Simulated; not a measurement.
## BaTiO3 (Barioperovskite, Amm2): optical mode 8 A2 against strain, fitted and tested on a withheld row

System: BaTiO3 (Barioperovskite, Amm2), 3 O, 1 Ti and 1 Ba in the cell. From the study “BaTiO3 (Barioperovskite, Amm2): modes against uniaxial strain along c”.

Method: DFT LDA, scalar-relativistic, plane waves, PAW; PAW set soft_1. Settings shared by all rows: cutoff 420 eV. These are harmonic frequencies at zero temperature: anharmonic shifts, linewidths and thermal expansion are left out. Spin-orbit coupling is left out, which can matter for the heavy elements here. The PAW files were made for PBE; the program adapts parts of them to the functional of the run, but their partial waves stay those of PBE, an approximation that was not tested in this session. Only the zone centre was solved, so an instability at another wavevector cannot show here.

Without the LO-TO term; optical modes are counted from below at rest and tracked from member to member by their patterns, and modes that stay within 0.3 cm⁻¹ of each other stand once; labels, where given, are those at rest; the 10 lowest of 12 levels; imaginary frequencies occur in the series; the edges not held and the atoms are relaxed in each cell.

Results; the value marked ? is withheld:

```csv
strain (%),optical mode 8 A2 (cm⁻¹)
-4,270.28
-3,276.33
-2,281.47
-1,?
0,289.25
1,291.99
2,293.95
3,295.22
4,295.85
```

Q: Fit the rows given and predict the optical mode 8 A2 at strain = -1 %.

**Law.** A mode that keeps its pattern shifts smoothly with strain, linearly at first; a cubic holds the slope and its change. In symbols, ω = c0 + c1 x + c2 x² + c3 x³, x in %, with optical mode 8 A2 in cm⁻¹.

**Fit.** Least squares on 8 rows gives c0 = 289.261, c1 = 3.0936, c2 = -0.38729 and c3 = 0.0063687.

```csv
strain (%),computed,fit,computed − fit
-4,270.28,270.282,-0.002
-3,276.33,276.323,0.007
-2,281.47,281.474,-0.004
0,289.25,289.261,-0.011
1,291.99,291.974,0.016
2,293.95,293.950,0.000
3,295.22,295.228,-0.008
4,295.85,295.846,0.004
```

At zero strain the mode shifts by 3.09 cm⁻¹, or 1.07 %, for each percent of strain.

**Prediction.** At strain = -1 % the law predicts 285.774 cm⁻¹. The computed value is 285.78 cm⁻¹, within one unit of its last digit of the prediction. The row lies between fitted rows, so this is an interpolation. The miss is of the size of the rounding of the printed values.

Measured cost of this study's runs, whether or not they are used above (LDA, BaTiO3, 5 atoms, cutoff 420 eV), all on 8 threads of Arm Neoverse V2, shared host:

| run | k-mesh | runs | wall time |
| --- | --- | --- | --- |
| cell relaxation | 6×6×6 | 1 | 11 s |
| cell relaxation | 8×8×8 | 10 | 16 to 33 s each |
| DFPT phonons | 8×8×8 | 9 | 1.7 to 2 min each |

[Logs are printed without paths, hosts, clocks, repeated set-up lines and the standing remarks that a program may print on its own settings, such as how far it seeks lower states.]

[Hosts, paths, dates, database ids (printed as entryN), source tags and the programs' standing remarks are cut or masked in the printed files.]
